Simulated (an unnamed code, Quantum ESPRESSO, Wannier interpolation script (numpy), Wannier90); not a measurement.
# SnSb: intrinsic spin Hall effect

Aim: the intrinsic spin Hall conductivity of SnSb and its change with filling.

Main program and level: unnamed code; PBE, plane waves, spinors with spin–orbit coupling; Wannier interpolation.

**1. The structure**

The structure is cubic, space group Fm-3m (No. 225). The conventional cell has a = 6.130 Å, b = 6.130 Å, c = 6.130 Å, α = 90.00°, β = 90.00°, γ = 90.00°. Sn has 6 Sb at 3.06 Å nearest. Nearest to Sb lie 6 Sn at 3.06 Å. Farther neighbours are not listed.

Coordinates:

```cif
data_structure
_symmetry_space_group_name_H-M 'P 1'
_symmetry_Int_Tables_number 1
_cell_length_a 4.3346
_cell_length_b 4.3346
_cell_length_c 4.3346
_cell_angle_alpha 60.000
_cell_angle_beta 60.000
_cell_angle_gamma 60.000
_cell_volume 57.59
loop_
_atom_site_label
_atom_site_type_symbol
_atom_site_fract_x
_atom_site_fract_y
_atom_site_fract_z
_atom_site_occupancy
Sn1 Sn 0.00000 0.00000 0.00000 1
Sb2 Sb 0.50000 0.50000 0.50000 1
```

The cell is taken from the Crystallography Open Database. 

**2. Self-consistent run**

A spin Hall current needs spin–orbit coupling here, so the states are spinors from the start. The run fixes the density and the energy scale for the windows of the Wannier step. A path through the zone is solved too, as a test for the model.

Input file input.yaml:

```yaml
crystal:
  lattice:
    - [0.0, 3.065, 3.065]
    - [3.065, 0.0, 3.065]
    - [3.065, 3.065, 0.0]
  atoms:
    - { symbol: Sn, position: [0.0, 0.0, 0.0] }
    - { symbol: Sb, position: [0.5, 0.5, 0.5] }
kpoints:
  mp_grid: { grid: [6, 6, 6] }
  band_path:
    path:
      - [0.0, 0.0, 0.0]
      - [0.5, 0.0, 0.5]
      - [0.625, 0.25, 0.625]
      - [0.375, 0.375, 0.75]
      - [0.0, 0.0, 0.0]
      - [0.5, 0.5, 0.5]
    npoints: 15
scf:
  occupations: { method: fermi_dirac, width: 0.05 }
  n_extra_bands: 9
  max_iter: 120
hamiltonian:
  xc: pbe
  pseudopotentials: { kind: nc_fr }
magnetization:
  noncollinear: true
  spin_orbit: true
basis:
  ecutwfc: 870.0
output:
  write_bands: true
  eigenvalues: true
checkpoint:
  write: ck
```

On the command line:

```console
dft run input.yaml --threads 2 --pin off --max-ram 6144MiB --backend cpu --events-out ev --progress --plain --runs-dir out
```

Numbers of over 12 decimals in the logs are rounded to 6 here.

The program printed:

```text
Warning: basis.ecutwfc = 870 eV is below the records' recommended 1088.45545 eV, and the density's cutoff is lower with it unless basis.ecutrho_ratio is high enough to keep the records' density cutoff: compare with a run at a higher cutoff
scf.n_extra_bands = 9 over 29 filled bands (N_el = 29.0): the run solves 38 bands
Engine: dft, aarch64-unknown-linux-gnu
Pseudopotentials: kind: nc_fr
Pseudopotential: Sn, nc_fr, valence charge 14, recommended cutoff 979.609905 eV (normal), Sn.nc_fr.paw (PseudoDojo's, or run here from an input of PseudoDojo's: the run reads no file of this project's for it)
Pseudopotential: Sb, nc_fr, valence charge 15, recommended cutoff 1088.45545 eV (normal), Sb.nc_fr.paw (PseudoDojo's, or run here from an input of PseudoDojo's: the run reads no file of this project's for it)
Functional definition: PBE
  parameter kappa = 0.804
  parameter beta = 0.066725
  exchange = pbe_x(kappa = kappa, mu = beta*pi^2/3)
  correlation = pbe_c(beta = beta)
non-collinear run that drives no moment, with spin-orbit: no starting moment large enough to seed its density (crystal.atoms[].spin), no starting occupations that ask for one, no magnetisation constraint and no magnetic field, so the semilocal B_xc is pinned to zero
Crystal: 2 atoms, lattice volume = 57.587 Å³
Basis set: ecut = 870 eV, 3383 PW (Γ)
Bands: 38, of which v1, the nominal top of the filled ones, is band 29 counted from 1 (28 counted from 0)
Symmetry: 48 space group operations + 48 with time reversal
Magnetic group: BNS 225.117 (UNI 1619), of the structure as read, at distance tolerance 3.9e-5 Å
k-points: 16 of 216
Projection manifold: j_resolved (fully-relativistic pseudo-atomic orbitals)
Non-local potential: Sn, projectors of the file, l = 0: 2, l = 1: 4, l = 2: 4, l = 3: 4
Non-local potential: Sb, projectors of the file, l = 0: 2, l = 1: 4, l = 2: 4, l = 3: 4
Initial density: superposition of atomic densities (chi_scale 0.1, normalization cell, long waves kept (reshape's long-wave potential 0.00 eV rms))
Initial wavefunctions: pseudopotential atomic-orbital guess
Functional: x = pbe(κ = 0.804, μ = 0.219515), c = pbe(β = 0.066725)
SCF iter   1: F=—  HF=-4617.267968 eV  |F-HF|=—  |Δ(HF+E_count)|=         —  Δρ=1.42e-2  dr2=9.01e-2  dr2_m=0.00e0 (ungated)  ethr=3.10e-3  |M|=0.00e0 ∫|m|=0.00e0 μB  |m|>n=0.0e0 m-floor=0.0e0 τ_xc=0.0e0  β_m=0.30  ⟨swp⟩=9.6  Hψ=1621  notcnv=0
preconditioner: auto → none  [insulator: Δε(μ)=0.224 eV  Ē_g=8.889 eV  σ=0.050 eV  W_gap=0.72  n_scr=14 (ndim 8)  ℏωp=14.7 eV  f_vac=0.000  D(μ)=0.98/eV (n_scr^D=0)  ε∞_Penn≈3.7]
SCF iter   2: F=—  HF=-4617.264700 eV  |F-HF|=—  |Δ(HF+E_count)|=   3.27e-3  Δρ=9.58e-3  dr2=3.89e-2  dr2_m=0.00e0 (ungated)  ethr=3.11e-4  |M|=0.00e0 ∫|m|=0.00e0 μB  |m|>n=0.0e0 m-floor=0.0e0 τ_xc=0.0e0  β_m=0.58  ⟨swp⟩=1.6  Hψ=390  notcnv=0  defer=26
SCF iter   3: F=—  HF=-4617.268879 eV  |F-HF|=—  |Δ(HF+E_count)|=   4.18e-3  Δρ=2.06e-3  dr2=1.28e-3  dr2_m=0.00e0 (ungated)  ethr=1.34e-4  |M|=0.00e0 ∫|m|=0.00e0 μB  |m|>n=0.0e0 m-floor=0.0e0 τ_xc=0.0e0  β_m=0.79  ⟨swp⟩=2.0  Hψ=562  notcnv=0  defer=34
SCF iter   4: F=—  HF=-4617.269284 eV  |F-HF|=—  |Δ(HF+E_count)|=   4.05e-4  Δρ=1.30e-3  dr2=1.45e-3  dr2_m=0.00e0 (ungated)  ethr=4.43e-6  |M|=0.00e0 ∫|m|=0.00e0 μB  |m|>n=0.0e0 m-floor=0.0e0 τ_xc=0.0e0  β_m=0.79  ⟨swp⟩=2.0  Hψ=514  notcnv=0  defer=34
SCF iter   5: F=—  HF=-4617.268740 eV  |F-HF|=—  |Δ(HF+E_count)|=   5.43e-4  Δρ=4.36e-4  dr2=6.51e-5  dr2_m=0.00e0 (ungated)  ethr=4.43e-6  |M|=0.00e0 ∫|m|=0.00e0 μB  |m|>n=0.0e0 m-floor=0.0e0 τ_xc=0.0e0  β_m=0.78  ⟨swp⟩=3.0  Hψ=488  notcnv=0  defer=34
SCF iter   6: F=—  HF=-4617.268731 eV  |F-HF|=—  |Δ(HF+E_count)|=   9.47e-6  Δρ=1.38e-5  dr2=3.77e-8  dr2_m=0.00e0 (ungated)  ethr=3.45e-10  |M|=0.00e0 ∫|m|=0.00e0 μB  |m|>n=0.0e0 m-floor=0.0e0 τ_xc=0.0e0  β_m=0.89  ⟨swp⟩=8.9  Hψ=1545  notcnv=0
SCF iter   7: F=-4617.268731 eV  HF=-4617.268731 eV  |F-HF|=2.07e-10  |Δ(HF+E_count)|=   6.60e-8  Δρ=1.56e-6  dr2=3.49e-10  dr2_m=0.00e0 (ungated)  ethr=1.30e-10  |M|=0.00e0 ∫|m|=0.00e0 μB  |m|>n=0.0e0 m-floor=0.0e0 τ_xc=0.0e0  ⟨swp⟩=1.2  Hψ=881  notcnv=0
SCF 1 converged in 7 iterations: F = -4617.268731 eV  dr2 = 3.49e-10
NSCF: frozen V_eff on 76 k-points
SCF converged after 7 iterations
Magnetization: |M| = 0.0000 μB,  M = (+0.0000, +0.0000, +0.0000) μB
Absolute magnetization: 0.0000 μB (∫|m|)
  site 0: m = (+0.0000, +0.0000, +0.0000) μB, |m| = 0.0000 μB  (R = 1.26 Å)
  site 1: m = (+0.0000, +0.0000, +0.0000) μB, |m| = 0.0000 μB  (R = 1.26 Å)
Free energy (F): -4617.268731 eV
Harris-Foulkes:  -4617.268731 eV  (|F-HF|=2.07e-10)
Internal energy: -4617.260769 eV  (E = F + TS)
E sigma→0 (E₀):  -4617.264750 eV
Entropy (-TS):   -0.007962 eV (-3.981 meV/atom)
Fermi energy:    10.310658 eV
--- Per-component energies (eV) ---
  E_band       = -242.417526
  E_kinetic    = 2726.303646
  E_local      = -2023.638936  (includes V_loc(G=0)·N_el)
  E_nonlocal   = -2371.138489
  E_hartree    = 1073.107734
  E_xc         = -1217.235201
  E_vxc        = -720.159039  (∫ρ·V_xc dr)
  E_ewald      = -2804.659524
  E_smearing   = -0.007962  (= −TS)
  E_closure    = 0.000000  (closes the sum)
  Σ components = -4617.268731   (vs F -4617.268731, Δ=0.00e0)
--- Band table (eV; the first three rows and the last of 16) ---
  k-point 0: bands = [... 25 lower, 9.1483, 9.9072, 9.9072, 9.9072, 9.9072, 14.4608, 14.4608, 15.2859, ... 5 higher]
  k-point 1: bands = [... 25 lower, 9.4080, 9.9463, 9.9463, 10.8263, 10.8263, 13.4279, 13.4279, 14.0013, ... 5 higher]
  k-point 2: bands = [... 25 lower, 9.6818, 10.1688, 10.1688, 11.4172, 11.4172, 11.9442, 11.9442, 12.3813, ... 5 higher]
  k-point 15: bands = [... 25 lower, 5.7119, 6.7629, 6.7629, 9.8587, 9.8587, 13.9545, 13.9545, 14.5858, ... 5 higher]
```

The job ended after 25 s (2 threads of Arm Neoverse V2, shared host; peak memory 0.7 GiB).

Read from the output:

| Quantity | Value |
| --- | --- |
| Fermi energy | 10.31 eV |

The run, held to time reversal, converged; its Fermi energy lies at 10.31 eV on this program's zero.

The cutoff lies under the one recommended for these potentials, to save time; total energies need not be converged at it.

**3. The Wannier set**

The dense sums are done on a tight-binding model made from this coarse mesh. The frozen window covers the Fermi energy, where the model has to be best; the outer window reaches high to give the trial orbitals states to project on.

Trial orbitals: Sn 5s, Sn 5p, Sb 5s and Sb 5p (16 spinor functions). The windows are counted from the Fermi energy of the run before: outer to 12.4 eV above it, frozen to 1.4 eV.

input.yaml, the sections that differ from step 2:

```yaml
kpoints:
  mp_grid: { grid: [6, 6, 6] }
checkpoint:
  read: ck
  post_process_only: true
output:
  wannier:
    kmesh: [4, 4, 4]
    projections:
      - { species: Sn, l: s, shell: 5 }
      - { species: Sn, l: p, shell: 5 }
      - { species: Sb, l: s, shell: 5 }
      - { species: Sb, l: p, shell: 5 }
    seedname: w
    disentanglement: { window: [-1.41, 22.69], frozen_window: [-1.41, 11.74] }
# crystal, scf, hamiltonian, magnetization, basis: as in step 2
```

The program printed:

```text
[...]
Crystal: 2 atoms, lattice volume = 57.587 Å³
Basis set: ecut = 870 eV, 3383 PW (Γ)
Bands: 38, of which v1, the nominal top of the filled ones, is band 29 counted from 1 (28 counted from 0)
Symmetry: 48 space group operations + 48 with time reversal
[...]
k-points: 16 of 216
Projection manifold: j_resolved (fully-relativistic pseudo-atomic orbitals)
[...]
Stability of the state it starts from, as read at its close in the noncollinear treatment: not read negative (Ritz values of 1 − χ₀K, real part plus size of imaginary part, from 0.92 to 0.97, by its mixing steps under the symmetry group of the SCF that read it)
[...]
NSCF: frozen V_eff on 16 k-points
SCF 1: post-processed at a frozen density
[...]
WARN: eigensolver did not converge in 3 slots of this pass, the one above among them; of largest residual over every band (k=0): 2 band(s) unlocked (lowest unlocked band 36, counted from 0; max residual 2.71e-4 eV among the unlocked bands, 2.71e-4 eV over every band); of lowest unlocked band (k=0): band 36
the Wannier pass solved 11 of the 64 points of its mesh, and has the states at the others by symmetry: states obtained by the crystal's operations at points that were solved too leave a residual of 3.66e-13 eV (read by the count's bands and the next), within 6.67e-6 eV
[...]
post-processed at a frozen density (a non-self-consistent diagonalisation pass)
Frozen density: held to its close (this run's Kohn–Sham map moves it by 0.975 times the closing residual that it is held to, a close tighter than 2.5e-8 e/Å³ being held as that figure; up to 4 times is held)
Magnetization: |M| = 0.0000 μB,  M = (+0.0000, +0.0000, +0.0000) μB
Absolute magnetization: 0.0000 μB (∫|m|)
  site 0: m = (+0.0000, +0.0000, +0.0000) μB, |m| = 0.0000 μB  (R = 1.26 Å)
  site 1: m = (+0.0000, +0.0000, +0.0000) μB, |m| = 0.0000 μB  (R = 1.26 Å)
Free energy (F): -4617.268731 eV
[...]
Internal energy: -4617.260769 eV  (E = F + TS)
E sigma→0 (E₀):  -4617.264750 eV
Entropy (-TS):   -0.007962 eV (-3.981 meV/atom)
Fermi energy:    10.310658 eV
[...]
--- Band table (eV; the first three rows and the last of 16) ---
  k-point 0: bands = [... 25 lower, 9.1483, 9.9072, 9.9072, 9.9072, 9.9072, 14.4608, 14.4608, 15.2859, ... 5 higher]
  k-point 1: bands = [... 25 lower, 9.4080, 9.9463, 9.9463, 10.8263, 10.8263, 13.4279, 13.4279, 14.0013, ... 5 higher]
  k-point 2: bands = [... 25 lower, 9.6818, 10.1688, 10.1688, 11.4172, 11.4172, 11.9442, 11.9442, 12.3813, ... 5 higher]
  k-point 15: bands = [... 25 lower, 5.7119, 6.7629, 6.7629, 9.8587, 9.8587, 13.9545, 13.9545, 14.5858, ... 5 higher]
```

Elapsed: 38 s, on 2 threads; peak memory 0.77 GiB.

The run warns that some states missed the solver's threshold; the test on the path below shows whether that reached the model.

The run wrote the overlaps, projections and energies for the next step.

**4. Sums over the zone**

The spin Berry curvature peaks sharply where spin–orbit coupling splits states near the Fermi energy, so the sum is repeated on finer meshes, and a temperature smooths the occupation step.

A script picks the subspace from the projections, lowers the spread by a short descent, and takes spin and orbital operators from the orthonormalised projections. Pairs of states closer than 0.02 eV are damped in the spin and orbital sums (the key broadening serves the optics alone). Meshes are rounded to multiples of the Wannier mesh, and the results are averaged over the point group, which imposes its zeros and equalities. The tops of the windows are set anew from the energies on the Wannier mesh. 

Input file berry.in:

```
seed = w
model = projections
fermi_energy = 10.31066
temperature = 300
threads = 2
electrons = 9
meshes = 28 28 28  60 60 60  88 88 88
reduce_mesh = true
outer_window = -1.41 19.87
frozen_window = -1.41 11.99
subspace_iterations = 15
spread_steps = 150
start = atomic
broadening = 0.05
bands_file = bands.tsv
path = 0 0 0  0.5 0 0.5  0.625 0.25 0.625  0.375 0.375 0.75  0 0 0  0.5 0.5 0.5
check_window = 1.5
```

On the command line:

```console
python berry.py berry.in
```

The program printed:

```text
Wannier interpolation of Berry-phase quantities

 bands 50, functions 16, k-points 64 (4 4 4), neighbours 8
 states in the outer window: 18 to 28; frozen: 10 to 14
 subspace: Omega_I = 27.6085 A^2 after 8 iterations; least singular value of the projections 4.23e-01; spread descent 14 steps; share on the trial orbitals 0.9982
 total spread 39.3819 A^2
   n      centre (A)                     spread (A^2)
   1    0.0000    0.0000    0.0000     1.6235
   2    0.0000    0.0000    0.0000     1.6235
   3    0.0000    0.0000    0.0000     2.9457
   4    0.0000    0.0000    0.0000     2.9457
   5    0.0000    0.0000    0.0000     2.9457
   6    0.0000    0.0000    0.0000     2.9457
[...]
sums are averaged over 96 operations of the point group (48 with time reversal)
 Fermi level of the model for 9 electrons at 300 K: 10.4184 eV (+108 meV from the typed one)

 bands on the path within 1.5 eV of the Fermi level: miss against the run's own, r.m.s. 33.6 meV, largest 108 meV (488 levels)
 model ready after 2 s

 anomalous Hall conductivity at the Fermi level (S/cm)
   mesh            T = 0: yz          zx          xy    |  T: yz          zx          xy       seconds   points summed
   28   28   28          0.0         0.0         0.0  |         0.0         0.0         0.0       4.3     21952
   60   60   60          0.0         0.0         0.0  |         0.0         0.0         0.0       1.6      7680
   88   88   88          0.0         0.0         0.0  |         0.0         0.0         0.0       4.2     20992
 mesh 28 28 28: spin Hall z:xy x:yz y:zx     139.3     139.3     139.3; orbital   -1030.9   -1030.9   -1030.9; Nernst   0.000   0.000   0.000
 mesh 60 60 60: spin Hall z:xy x:yz y:zx     139.1     139.1     139.1; orbital   -1029.0   -1029.0   -1029.0; Nernst   0.000   0.000   0.000
 mesh 88 88 88: spin Hall z:xy x:yz y:zx     138.9     138.9     138.9; orbital   -1028.5   -1028.5   -1028.5; Nernst   0.000   0.000   0.000
 largest part removed by the averaging on the shifted mesh 28 28 28 (noise of model and mesh): ahc 0, shc 2, ohc 8

 at the Fermi level, T = 300 K: states below 9.000, density of states 0.959 /eV a cell
[...]
plasma energies xx yy zz (eV):    8.487    8.487    8.487
[...]
spin Hall conductivity ((hbar/e) S/cm); rows current, columns field
   x         0.0        0.0        0.0
             0.0        0.0      138.9
             0.0     -138.9        0.0
   y         0.0        0.0     -138.9
             0.0        0.0        0.0
           138.9        0.0        0.0
   z         0.0      138.9        0.0
          -138.9        0.0        0.0
             0.0        0.0        0.0
 orbital (atom-centred) Hall conductivity ((hbar/e) S/cm); rows current, columns field
   x         0.0        0.0        0.0
             0.0        0.0    -1028.5
             0.0     1028.5        0.0
   y         0.0        0.0     1028.5
             0.0        0.0        0.0
         -1028.5        0.0        0.0
   z         0.0    -1028.5        0.0
          1028.5        0.0        0.0
             0.0        0.0        0.0
[...]
done after 12 s
```

Wall time 12 s (2 threads); peak memory 0.15 GiB.

Counting electrons on the dense mesh moves the Fermi energy by +108 meV from the typed one; the mesh and smearing of the self-consistent run and the miss of the model all enter. All sums of the script use the moved value.

The model follows the run's bands within 1.5 eV of the Fermi energy to 34 meV r.m.s. and 108 meV at worst, inside the 50 and 400 meV that were set as limits.

Wannier model against the run's bands. Electronic bands along the path, in eV, zero at the Fermi level of the self-consistent run; # counts the bands kept:

```
          point     #3     #4     #5     #6     #7     #8    #9   #10
              Γ  -1.16  -1.16  -0.40  -0.40  -0.40  -0.40  4.15  4.15
0.47 of the way  -2.03  -2.03  -1.58  -1.58  -0.58  -0.58  3.74  3.74
              X  -5.01  -5.01  -2.96  -2.96  -2.56  -2.56  6.57  6.57
0.47 of the way  -4.95  -4.95  -2.72  -2.72  -2.26  -2.26  6.06  6.06
              U  -4.64  -4.64  -2.16  -2.16  -1.46  -1.46  4.57  4.57
0.53 of the way  -3.79  -3.79  -3.54  -3.54   0.92   0.92  1.78  1.78
              K  -4.64  -4.64  -2.16  -2.16  -1.46  -1.46  4.57  4.57
0.47 of the way  -2.64  -2.64   0.11   0.11   1.13   1.13  1.48  1.48
              Γ  -1.16  -1.16  -0.40  -0.40  -0.40  -0.40  4.15  4.15
0.47 of the way  -0.82  -0.82  -0.31  -0.31   0.82   0.82  2.52  2.52
              L  -0.31  -0.31   0.18   0.18   0.82   0.82  1.24  1.24
```

The same for DFT:

```
point     #3     #4     #5     #6     #7     #8    #9   #10
    Γ  -1.16  -1.16  -0.40  -0.40  -0.40  -0.40  4.15  4.15
    X  -5.01  -5.01  -2.96  -2.96  -2.56  -2.56  2.70  2.70
    U  -4.54  -4.54  -2.21  -2.21  -1.49  -1.49  4.47  4.47
    K  -4.54  -4.54  -2.21  -2.21  -1.49  -1.49  4.47  4.47
    Γ  -1.16  -1.16  -0.40  -0.40  -0.40  -0.40  4.15  4.15
    L  -0.31  -0.31   0.17   0.17   0.82   0.82  1.24  1.24
```

On the meshes from coarse to fine the spin Hall component z:xy at 300 K reads 139, 139 and 139 (hbar/e) S/cm. The last step changes it by under 1 %, so at the Fermi energy the sum has settled for this model.

T = 300 K, mesh [88, 88, 88]. Table of spin Hall conductivity, z:xy = x:yz = y:zx by shift of the Fermi energy, zero at the neutral filling:

```
shift of the Fermi energy (eV)  spin Hall conductivity, z:xy = x:yz = y:zx ((hbar/e) S/cm)
                         -1.50                                                         310
                         -1.35                                                         315
                         -1.20                                                         334
                         -1.05                                                         312
                         -0.95                                                         266
                         -0.80                                                         198
                         -0.65                                                         132
                         -0.50                                                        29.3
                         -0.35                                                        30.7
                         -0.20                                                          74
                         -0.05                                                         127
                          0.00                                                         139
                          0.05                                                         146
                          0.20                                                         147
                          0.35                                                         142
                          0.50                                                         153
                          0.65                                                         254
                          0.80                                                         442
                          0.95                                                         618
                          1.05                                                         696
                          1.20                                                         607
                          1.35                                                         503
                          1.50                                                         310
```

**5. By hand**

The volume an atom is 28.79 Å³, and its cube root, d = 3.06 Å, serves as a length scale. One conductance quantum over that length gives (e²/h)/d = 3.874×10⁻⁵ S / 3.06×10⁻⁸ cm = 1266 S/cm. The computed 139 (ħ/e) × S/cm is 0.11 of that. For a sample with a resistivity of 50 μΩ cm (σ = 2×10⁴ S/cm, a value assumed for the example) the spin Hall angle, θ = (2e/ħ) σ_s/σ, would be 2 × 139/20000 = 1.4 %; authors who leave out the factor 2 quote half of that.

**6. Summary of results**

| Quantity | Value |
| --- | --- |
| spin Hall conductivity z:xy (spin:current,field) at 300 K | 139 (hbar/e) S/cm |
| Wannier functions | 16, miss along the path 34 meV r.m.s. near the Fermi energy |

**Reading.** The spin Hall conductivity z:xy is 139 (hbar/e) S/cm. Only the intrinsic part is computed; wherever there are carriers, scattering adds side-jump and skew parts of either sign.

[Logs and program files are shortened in this print: banners, set-up blocks, solver, clock and traceback lines can be left out without a mark of their own.]

[Logs are printed without paths, hosts, clocks, repeated set-up lines and the standing remarks that a program may print on its own settings, such as how far it seeks lower states.]

[Hosts, paths, dates, database ids (printed as entryN), source tags and the programs' standing remarks are cut or masked in the printed files.]

[Where a cell is said to come from a database of computed structures, the database is the Materials Project.]

[Lattice constants of own cells that a recipe calls measured were typed without a cited source.]

[This study's Quantum ESPRESSO runs used version 7.5.]
